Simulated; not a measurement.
# Collinear magnetic orders of NdSbTe, part 2 of 4

Does NdSbTe prefer parallel or opposed moments?

Plane-wave spin-polarised DFT; first run at PBE with U = 6 eV on Nd f; each input names its own settings.

So far, largest site moment (μB): step 2 (order 1, typed as ferro ++) 3.03.

In doubt: a part-filled 4f shell, where there is one, can sit in one of many states, so energies may not be the lowest and differences between runs may mislead.

### Step 3. Order 2, typed as antiferro +−

Level of this step: PBE with U = 6 eV on Nd f; plane-wave spin-polarised DFT, collinear, default PAW files, self-consistent single point.

Now an order with opposed moments, at the same cutoff and smearing.

To compare like with like, the orbital state of the lowest run so far is carried over.

File input.yaml:

```yaml
crystal:
  lattice:
    - [4.34256079, 0.0, 0.0]
    - [0.0, 4.34256079, 0.0]
    - [0.0, 0.0, 9.59876622]
  atoms:
    - { symbol: Nd, position: [0.0, 0.5, 0.72527875], spin: 3.0 }
    - { symbol: Nd, position: [0.5, 0.0, 0.27472125], spin: -3.0 }
    - { symbol: Sb, position: [0.0, 0.0, 0.0] }
    - { symbol: Sb, position: [0.5, 0.5, 0.0] }
    - { symbol: Te, position: [0.0, 0.5, 0.37531027] }
    - { symbol: Te, position: [0.5, 0.0, 0.62468973] }
magnetization:
  spin_polarized: true
kpoints:
  mp_grid: { grid: [6, 6, 4] }
hamiltonian:
  xc: pbe
  hubbard:
    occupation_matrices:
      a0_more:
        matrix:
          - [0.2279, 0.0, 0.0, 0.0, -0.407, 0.0, 0.0]
          - [0.0, 0.5747, -0.3896, 0.0, 0.0, -0.2683, 0.1017]
          - [0.0, -0.3896, 0.5747, 0.0, 0.0, -0.1017, 0.2683]
          - [0.0, 0.0, 0.0, 0.0088, 0.0, 0.0, 0.0]
          - [-0.407, 0.0, 0.0, 0.0, 0.7774, 0.0, 0.0]
          - [0.0, -0.2683, -0.1017, 0.0, 0.0, 0.4333, -0.3907]
          - [0.0, 0.1017, 0.2683, 0.0, 0.0, -0.3907, 0.4333]
      a0_less:
        matrix:
          - [0.0076, 0.0, 0.0, 0.0, 0.0004, 0.0, 0.0]
          - [0.0, 0.0067, 0.0005, 0.0, 0.0, 0.0033, -0.0001]
          - [0.0, 0.0005, 0.0067, 0.0, 0.0, 0.0001, -0.0033]
          - [0.0, 0.0, 0.0, 0.006, 0.0, 0.0, 0.0]
          - [0.0004, 0.0, 0.0, 0.0, 0.0058, 0.0, 0.0]
          - [0.0, 0.0033, 0.0001, 0.0, 0.0, 0.007, 0.0004]
          - [0.0, -0.0001, -0.0033, 0.0, 0.0, 0.0004, 0.007]
      a1_more:
        matrix:
          - [0.2279, 0.0, 0.0, 0.0, 0.407, 0.0, 0.0]
          - [0.0, 0.5747, 0.3896, 0.0, 0.0, -0.2683, -0.1017]
          - [0.0, 0.3896, 0.5747, 0.0, 0.0, 0.1017, 0.2683]
          - [0.0, 0.0, 0.0, 0.0088, 0.0, 0.0, 0.0]
          - [0.407, 0.0, 0.0, 0.0, 0.7774, 0.0, 0.0]
          - [0.0, -0.2683, 0.1017, 0.0, 0.0, 0.4333, 0.3907]
          - [0.0, -0.1017, 0.2683, 0.0, 0.0, 0.3907, 0.4333]
      a1_less:
        matrix:
          - [0.0076, 0.0, 0.0, 0.0, -0.0004, 0.0, 0.0]
          - [0.0, 0.0067, -0.0005, 0.0, 0.0, 0.0033, 0.0001]
          - [0.0, -0.0005, 0.0067, 0.0, 0.0, -0.0001, -0.0033]
          - [0.0, 0.0, 0.0, 0.006, 0.0, 0.0, 0.0]
          - [-0.0004, 0.0, 0.0, 0.0, 0.0058, 0.0, 0.0]
          - [0.0, 0.0033, -0.0001, 0.0, 0.0, 0.007, -0.0004]
          - [0.0, 0.0001, -0.0033, 0.0, 0.0, -0.0004, 0.007]
    sites:
      - { site: 0, l: f, u_eff: 6.0, starting_ns: [{ spin: up, occupation_matrix: a0_more }, { spin: down, occupation_matrix: a0_less }] }
      - { site: 1, l: f, u_eff: 6.0, starting_ns: [{ spin: up, occupation_matrix: a1_less }, { spin: down, occupation_matrix: a1_more }] }
scf:
  occupations: { method: fermi_dirac, width: 0.05 }
  lower_state_search: "off"
checkpoint:
  write: ground.run
  compress: false
  write_wavefunctions: false
  write_every: 100000
```

Launch:

```sh
dft run input.yaml --threads 4 --pin off --max-ram 8192MiB --backend cpu --events-out ev --progress --plain --runs-dir out
```

Numbers of over 12 decimals in the logs are rounded to 6 here.

Output:

```text
Warning: crystal.symmetry: narrowed to the stabiliser of the occupation matrices — unitary ops 8 → 4, anti-unitary 8 → 4; lowered by the specified shells (site 0, l: f), (site 1, l: f); largest admitted image defect 6.7e-16, smallest excluded 8.1e-1 — at a splitting's scale: the group the occupation matrices' own texture admits
[...]
band count auto-derived: 61, from the close of a first SCF at 58 (N_el = 90.0; filled up to band 45; 58 by the electrons, moments and atoms)
[...]
Crystal: 6 atoms, lattice volume = 181.012 Å³
Basis set: ecut = 420 eV, 3529 PW (Γ)
Bands: 58, of which v1, the nominal top of the filled ones, is band 45 counted from 1 (44 counted from 0)
Symmetry: 4 space group operations
k-points: 39 of 144 (time reversal used)
[...]
Starting moments: Σ|m| = 6 μB on 2 of 6 sites
[...]
SCF iter   1: F=—  HF=-41595.372238 eV  |F-HF|=—  |Δ(HF+E_count)|=         —  Δρ=5.23e-2 (↑5.23e-2 ↓5.23e-2)  dr2=1.67e1  dr2_m=3.36e0  M=-0.000 μB ∫|m|=7.345 μB  β_m=1.00  ethr=3.10e-3  ⟨swp⟩=6.4  Hψ=18246  notcnv=0  defer=2
[...]
SCF iter  11: F=—  HF=-41596.221903 eV  |F-HF|=—  |Δ(HF+E_count)|=   1.47e-3  Δρ=9.13e-5 (↑9.13e-5 ↓9.13e-5)  dr2=8.60e-5  dr2_m=3.94e-7  M=-0.000 μB ∫|m|=6.375 μB  β_m=0.30  ethr=2.35e-7  ⟨swp⟩=2.0  Hψ=7869  notcnv=0  defer=186
[...]
spin-set hold released at iteration 11 (settled: charge residual and site-moment steps within their bounds): the magnetisation degrees of freedom join the quasi-Newton model from the next iteration; the mixer history was flushed
SCF iter  12: F=—  HF=-41596.222809 eV  |F-HF|=—  |Δ(HF+E_count)|=   9.07e-4  Δρ=7.00e-5 (↑7.00e-5 ↓7.00e-5)  dr2=5.93e-5  dr2_m=3.35e-7  M=-0.000 μB ∫|m|=6.374 μB  β_m=0.65  ethr=9.56e-8  ⟨swp⟩=2.0  Hψ=4743  notcnv=0  defer=186
[...]
SCF iter  16: F=-41596.223694 eV  HF=-41596.223694 eV  |F-HF|=1.47e-8  |Δ(HF+E_count)|=   1.79e-7  Δρ=2.22e-6 (↑2.22e-6 ↓2.22e-6)  dr2=7.68e-8  dr2_m=2.57e-9  M=0.000 μB ∫|m|=6.373 μB  ethr=1.11e-10  ⟨swp⟩=14.0  Hψ=23375  notcnv=0
SCF 1, on 58 bands, converged in 16 iterations: F = -41596.223694 eV; the run's SCF on all bands comes behind
[...]
The result of the SCF on 58 bands, without forces or a stress, told ahead of the SCF on all bands, whose result is the run's:
SCF converged after 16 iterations
Magnetization: 0.0000 μB (45.0000 up, 45.0000 down)
Absolute magnetization: 6.3745 μB (∫|ρ↑−ρ↓|, with the PAW one-centre terms)
[...]
Per-site moments (μB) at R_I (Å): [(3.043811, 1.327787), (-3.043811, 1.327787), (1.4789155453763548e-9, 1.266645), (1.478915380040164e-9, 1.266645), (0.023092, 1.327787), (-0.023092, 1.327787)]
Free energy (F): -41596.223694 eV
[...]
Internal energy: -41596.217009 eV  (E = F + TS)
E sigma→0 (E₀):  -41596.220352 eV
Entropy (-TS):   -0.006686 eV (-1.114 meV/atom)
Fermi energy:    11.113586 eV
[...]
--- Specified on-site occupations, and those of the state reported ---
  electrons in the specified blocks: 6.1538 specified, 6.1553 found
  site 1 (l=f) ↓: largest change of an orbital's occupation 0.0012; electrons 3.0301 specified, 3.0319 found; spectral distance 0.0009
  site 0 (l=f) ↑: largest change of an orbital's occupation 0.0012; electrons 3.0301 specified, 3.0319 found; spectral distance 0.0009
[...]
--- Band table (eV; the first three rows and the last of 78) ---
  k-point 0 ↑: bands = [... 41 lower, 10.3156, 10.7599, 10.8060, 11.0441, 11.4515, 12.3790, 12.4068, 12.4286, ... 9 higher]
  k-point 1 ↑: bands = [... 41 lower, 10.2528, 10.5076, 10.7691, 10.8167, 11.6113, 12.3809, 12.4057, 12.4211, ... 9 higher]
  k-point 2 ↑: bands = [... 41 lower, 9.8401, 10.1993, 10.7782, 10.8271, 11.7818, 12.3840, 12.4046, 12.4075, ... 9 higher]
  k-point 38 ↓: bands = [... 41 lower, 9.4027, 9.4075, 9.5843, 9.5985, 12.3781, 12.3829, 12.4070, 12.4848, ... 9 higher]
Bands: 61, of which v1, the nominal top of the filled ones, is band 45 counted from 1 (44 counted from 0)
[...]
Starting moments: Σ|m| = 6 μB on 2 of 6 sites; this step starts from the density that it was given
iter 1 solved again at ethr=2.23e-7 eV; its pass at ethr=3.10e-3 eV (dr2=2.00e-4 eV) is discarded
SCF iter   1: F=—  HF=-41596.223694 eV  |F-HF|=—  |Δ(HF+E_count)|=         —  Δρ=2.20e-6 (↑2.19e-6 ↓2.20e-6)  dr2=7.75e-8  dr2_m=2.52e-9  M=0.000 μB ∫|m|=6.373 μB  β_m=0.30  ethr=2.23e-7  ⟨swp⟩=3.9  Hψ=33669  notcnv=0
eigensolver tolerance schedule: the retry pair's looser diagonalisation over-reported the residual by 2585.76 of it (diagonalisation noise at 0.23 of the residual, at the tolerance the schedule requests for it); recorded, not acted on — ethr = c·dr2/N_el stays at c = 1.0e-1
[...]
SCF iter   2: F=-41596.223695 eV  HF=-41596.223694 eV  |F-HF|=1.04e-8  |Δ(HF+E_count)|=   4.17e-8  Δρ=1.83e-6 (↑1.83e-6 ↓1.83e-6)  dr2=5.10e-8  dr2_m=2.04e-9  M=-0.000 μB ∫|m|=6.373 μB  ethr=8.61e-11  ⟨swp⟩=8.3  Hψ=20513  notcnv=0
SCF 2 converged in 2 iterations: F = -41596.223695 eV  dr2 = 5.10e-8
SCF converged after 18 iterations (16 of them on 58 bands)
Magnetization: -0.0000 μB (45.0000 up, 45.0000 down)
Absolute magnetization: 6.3745 μB (∫|ρ↑−ρ↓|, with the PAW one-centre terms)
[...]
Per-site moments (μB) at R_I (Å): [(3.043809, 1.327787), (-3.043809, 1.327787), (3.2541869205996284e-9, 1.266645), (3.2541863581981056e-9, 1.266645), (0.023092, 1.327787), (-0.023092, 1.327787)]
Free energy (F): -41596.223695 eV
[...]
Internal energy: -41596.217009 eV  (E = F + TS)
E sigma→0 (E₀):  -41596.220352 eV
Entropy (-TS):   -0.006686 eV (-1.114 meV/atom)
Fermi energy:    11.113581 eV
[...]
--- Specified on-site occupations, and those of the state reported ---
  electrons in the specified blocks: 6.1538 specified, 6.1553 found
[...]
--- Band table (eV; the first three rows and the last of 78) ---
  k-point 0 ↑: bands = [... 41 lower, 10.3156, 10.7599, 10.8060, 11.0441, 11.4515, 12.3791, 12.4069, 12.4287, ... 12 higher]
  k-point 1 ↑: bands = [... 41 lower, 10.2528, 10.5076, 10.7691, 10.8167, 11.6114, 12.3810, 12.4058, 12.4212, ... 12 higher]
  k-point 2 ↑: bands = [... 41 lower, 9.8401, 10.1993, 10.7782, 10.8271, 11.7818, 12.3841, 12.4047, 12.4076, ... 12 higher]
  k-point 38 ↓: bands = [... 41 lower, 9.4027, 9.4075, 9.5843, 9.5985, 12.3782, 12.3830, 12.4071, 12.4849, ... 12 higher]
Occupation matrices written to <dir>
```

It took 53 s on 4 threads of Arm Neoverse V2, shared host; peak memory 1.1 GiB.

Site moment by atom:

```
atom  site moment (μB)
 Nd1              3.04
 Nd2             -3.04
 Sb3              0.00
 Sb4              0.00
 Te5              0.02
 Te6             -0.02
```

The run ends antiferromagnetic, with moments up to 3.04 μB, 0.897 meV an atom below the first run in free energy.

### Step 4. Start 3: antiferro q=(1/2,1/2,0) +−+−

Wavevectors q are in fractions of the reciprocal vectors of the first cell as typed.

To compare like with like, the orbital state of the lowest run so far is carried over.

This order needs a doubled cell of 12 atoms.

File input.yaml:

```yaml
crystal:
  lattice:
    - [8.68512158, 0.0, 0.0]
    - [4.34256079, 4.34256079, 0.0]
    - [0.0, 0.0, 9.59876622]
  atoms:
    - { symbol: Nd, position: [0.75, 0.5, 0.72527875], spin: 3.0 }
    - { symbol: Nd, position: [0.25, 0.5, 0.72527875], spin: -3.0 }
    - { symbol: Nd, position: [0.25, 0.0, 0.27472125], spin: 3.0 }
    - { symbol: Nd, position: [0.75, 0.0, 0.27472125], spin: -3.0 }
    - { symbol: Sb, position: [0.0, 0.0, 0.0] }
    - { symbol: Sb, position: [0.5, 0.0, 0.0] }
    - { symbol: Sb, position: [0.0, 0.5, 0.0] }
    - { symbol: Sb, position: [0.5, 0.5, 0.0] }
    - { symbol: Te, position: [0.75, 0.5, 0.37531027] }
    - { symbol: Te, position: [0.25, 0.5, 0.37531027] }
    - { symbol: Te, position: [0.25, 0.0, 0.62468973] }
    - { symbol: Te, position: [0.75, 0.0, 0.62468973] }
magnetization:
  spin_polarized: true
kpoints:
  mp_grid: { grid: [3, 6, 4] }
hamiltonian:
  xc: pbe
  hubbard:
    occupation_matrices:
      a0_more:
        matrix:
          - [0.2274, 0.0, 0.0, 0.0, -0.4066, 0.0, 0.0]
          - [0.0, 0.5752, -0.389, 0.0, 0.0, -0.2688, 0.1014]
          - [0.0, -0.389, 0.5752, 0.0, 0.0, -0.1014, 0.2688]
          - [0.0, 0.0, 0.0, 0.0092, 0.0, 0.0, 0.0]
          - [-0.4066, 0.0, 0.0, 0.0, 0.778, 0.0, 0.0]
          - [0.0, -0.2688, -0.1014, 0.0, 0.0, 0.4335, -0.3901]
          - [0.0, 0.1014, 0.2688, 0.0, 0.0, -0.3901, 0.4335]
      a0_less:
        matrix:
          - [0.0075, 0.0, 0.0, 0.0, 0.0004, 0.0, 0.0]
          - [0.0, 0.0066, 0.0005, 0.0, 0.0, 0.0032, -0.0001]
          - [0.0, 0.0005, 0.0066, 0.0, 0.0, 0.0001, -0.0032]
          - [0.0, 0.0, 0.0, 0.0058, 0.0, 0.0, 0.0]
          - [0.0004, 0.0, 0.0, 0.0, 0.0057, 0.0, 0.0]
          - [0.0, 0.0032, 0.0001, 0.0, 0.0, 0.0068, 0.0004]
          - [0.0, -0.0001, -0.0032, 0.0, 0.0, 0.0004, 0.0068]
      a1_more:
        matrix:
          - [0.2274, 0.0, 0.0, 0.0, 0.4066, 0.0, 0.0]
          - [0.0, 0.5752, 0.389, 0.0, 0.0, -0.2688, -0.1014]
          - [0.0, 0.389, 0.5752, 0.0, 0.0, 0.1014, 0.2688]
          - [0.0, 0.0, 0.0, 0.0092, 0.0, 0.0, 0.0]
          - [0.4066, 0.0, 0.0, 0.0, 0.778, 0.0, 0.0]
          - [0.0, -0.2688, 0.1014, 0.0, 0.0, 0.4335, 0.3901]
          - [0.0, -0.1014, 0.2688, 0.0, 0.0, 0.3901, 0.4335]
      a1_less:
        matrix:
          - [0.0075, 0.0, 0.0, 0.0, -0.0004, 0.0, 0.0]
          - [0.0, 0.0066, -0.0005, 0.0, 0.0, 0.0032, 0.0001]
          - [0.0, -0.0005, 0.0066, 0.0, 0.0, -0.0001, -0.0032]
          - [0.0, 0.0, 0.0, 0.0058, 0.0, 0.0, 0.0]
          - [-0.0004, 0.0, 0.0, 0.0, 0.0057, 0.0, 0.0]
          - [0.0, 0.0032, -0.0001, 0.0, 0.0, 0.0068, -0.0004]
          - [0.0, 0.0001, -0.0032, 0.0, 0.0, -0.0004, 0.0068]
    sites:
      - { site: 0, l: f, u_eff: 6.0, starting_ns: [{ spin: up, occupation_matrix: a0_more }, { spin: down, occupation_matrix: a0_less }] }
      - { site: 1, l: f, u_eff: 6.0, starting_ns: [{ spin: up, occupation_matrix: a0_less }, { spin: down, occupation_matrix: a0_more }] }
      - { site: 2, l: f, u_eff: 6.0, starting_ns: [{ spin: up, occupation_matrix: a1_more }, { spin: down, occupation_matrix: a1_less }] }
      - { site: 3, l: f, u_eff: 6.0, starting_ns: [{ spin: up, occupation_matrix: a1_less }, { spin: down, occupation_matrix: a1_more }] }
scf:
  occupations: { method: fermi_dirac, width: 0.05 }
  lower_state_search: "off"
checkpoint:
  write: ground.run
  compress: false
  write_wavefunctions: false
  write_every: 100000
```

Output:

```text
[...]
Crystal: 12 atoms, lattice volume = 362.024 Å³
Basis set: ecut = 420 eV, 7085 PW (Γ)
Bands: 116, of which v1, the nominal top of the filled ones, is band 90 counted from 1 (89 counted from 0)
Symmetry: 4 space group operations
k-points: 24 of 72 (time reversal used)
[...]
Starting moments: Σ|m| = 12 μB on 4 of 12 sites
[...]
k-point 1 ↑: bands = [... 86 lower, 10.2607, 10.5071, 10.7921, 10.7933, 11.5936, 12.3777, 12.3823, 12.3824, ... 27 higher]
  k-point 2 ↑: bands = [... 86 lower, 9.8391, 10.2061, 10.8019, 10.8029, 11.7644, 12.3802, 12.3826, 12.3840, ... 27 higher]
  k-point 23 ↓: bands = [... 86 lower, 9.9195, 9.9301, 10.5599, 10.5738, 11.8767, 11.8782, 12.3758, 12.3803, ... 27 higher]
Occupation matrices written to <dir>
[key lines of the parts left out:]
SCF converged after 19 iterations (17 of them on 116 bands)
Magnetization: 0.0000 μB (90.0000 up, 90.0000 down)
Free energy (F): -83192.444616 eV
Fermi energy:    11.112726 eV
```

It took 84 s on 4 threads; peak memory 2.2 GiB; 5.5 min of CPU time.

Site moment by atom:

```
atom  site moment (μB)
 Nd1              3.04
 Nd2             -3.04
 Nd3              3.04
 Nd4             -3.04
 Sb5              0.00
 Sb6              0.00
 Sb7              0.00
 Sb8              0.00
 Te9             -0.01
Te10              0.01
Te11             -0.01
Te12              0.01
```

The run ends antiferromagnetic, with moments up to 3.04 μB, 0.666 meV an atom below the first run in free energy.

### Step 5. Start 4: antiferro q=(0,1/2,0) +−+−

A self-consistent run from these starting moments shows which magnetic state they lead to.

The shells start from the occupation matrices of the lowest run so far, in the hope that the orders share one orbital state.

The cell is doubled to 12 atoms to hold this order.

This run holds the same structure in another cell (a 8.685 → 4.343 Å, b 6.141 → 8.685 Å, γ 45.0 → 90.0°).

input.yaml: that of step 4 with these lines changed.

```diff
@@ -2,18 +2,18 @@
   lattice:
-    - [8.68512158, 0.0, 0.0]
-    - [4.34256079, 4.34256079, 0.0]
+    - [4.34256079, 0.0, 0.0]
+    - [0.0, 8.68512158, 0.0]
     - [0.0, 0.0, 9.59876622]
   atoms:
-    - { symbol: Nd, position: [0.75, 0.5, 0.72527875], spin: 3.0 }
-    - { symbol: Nd, position: [0.25, 0.5, 0.72527875], spin: -3.0 }
-    - { symbol: Nd, position: [0.25, 0.0, 0.27472125], spin: 3.0 }
-    - { symbol: Nd, position: [0.75, 0.0, 0.27472125], spin: -3.0 }
+    - { symbol: Nd, position: [0.0, 0.25, 0.72527875], spin: 3.0 }
+    - { symbol: Nd, position: [0.0, 0.75, 0.72527875], spin: -3.0 }
+    - { symbol: Nd, position: [0.5, 0.0, 0.27472125], spin: 3.0 }
+    - { symbol: Nd, position: [0.5, 0.5, 0.27472125], spin: -3.0 }
     - { symbol: Sb, position: [0.0, 0.0, 0.0] }
-    - { symbol: Sb, position: [0.5, 0.0, 0.0] }
     - { symbol: Sb, position: [0.0, 0.5, 0.0] }
-    - { symbol: Sb, position: [0.5, 0.5, 0.0] }
-    - { symbol: Te, position: [0.75, 0.5, 0.37531027] }
-    - { symbol: Te, position: [0.25, 0.5, 0.37531027] }
-    - { symbol: Te, position: [0.25, 0.0, 0.62468973] }
-    - { symbol: Te, position: [0.75, 0.0, 0.62468973] }
+    - { symbol: Sb, position: [0.5, 0.25, 0.0] }
+    - { symbol: Sb, position: [0.5, 0.75, 0.0] }
+    - { symbol: Te, position: [0.0, 0.25, 0.37531027] }
+    - { symbol: Te, position: [0.0, 0.75, 0.37531027] }
+    - { symbol: Te, position: [0.5, 0.0, 0.62468973] }
+    - { symbol: Te, position: [0.5, 0.5, 0.62468973] }
 magnetization:
@@ -21,3 +21,3 @@
 kpoints:
-  mp_grid: { grid: [3, 6, 4] }
+  mp_grid: { grid: [6, 3, 4] }
 hamiltonian:
```

Output:

```text
[...]
Crystal: 12 atoms, lattice volume = 362.024 Å³
Basis set: ecut = 420 eV, 7083 PW (Γ)
Bands: 116, of which v1, the nominal top of the filled ones, is band 90 counted from 1 (89 counted from 0)
Symmetry: 2 space group operations
k-points: 28 of 72 (time reversal used)
[...]
Starting moments: Σ|m| = 12 μB on 4 of 12 sites
[...]
k-point 1 ↑: bands = [... 86 lower, 10.4270, 10.5093, 10.7911, 10.7914, 11.2937, 11.2965, 11.5960, 12.3835, ... 27 higher]
  k-point 2 ↑: bands = [... 86 lower, 10.4890, 10.4906, 10.8010, 10.8011, 11.5100, 11.5123, 11.7658, 12.3899, ... 27 higher]
  k-point 27 ↓: bands = [... 86 lower, 9.7563, 9.7563, 10.1754, 10.1754, 12.3762, 12.3762, 12.3883, 12.3883, ... 27 higher]
Occupation matrices written to <dir>
[key lines of the parts left out:]
SCF converged after 19 iterations (17 of them on 116 bands)
Magnetization: 0.0000 μB (90.0000 up, 90.0000 down)
Free energy (F): -83192.447818 eV
Fermi energy:    11.113223 eV
```

Wall time 93 s (4 threads); peak memory 2.4 GiB.

The run ends antiferromagnetic, with moments up to 3.04 μB, 0.933 meV an atom below the first run in free energy.

(Part 2 of 4 ends here.)

[Logs and program files are shortened in this print: banners, set-up blocks, solver, clock and traceback lines can be left out without a mark of their own.]

[Logs are printed without paths, hosts, clocks, repeated set-up lines and the standing remarks that a program may print on its own settings, such as how far it seeks lower states.]

[Hosts, paths, dates, database ids (printed as entryN), source tags and the programs' standing remarks are cut or masked in the printed files.]

[Where a cell is said to come from a database of computed structures, the database is the Materials Project.]
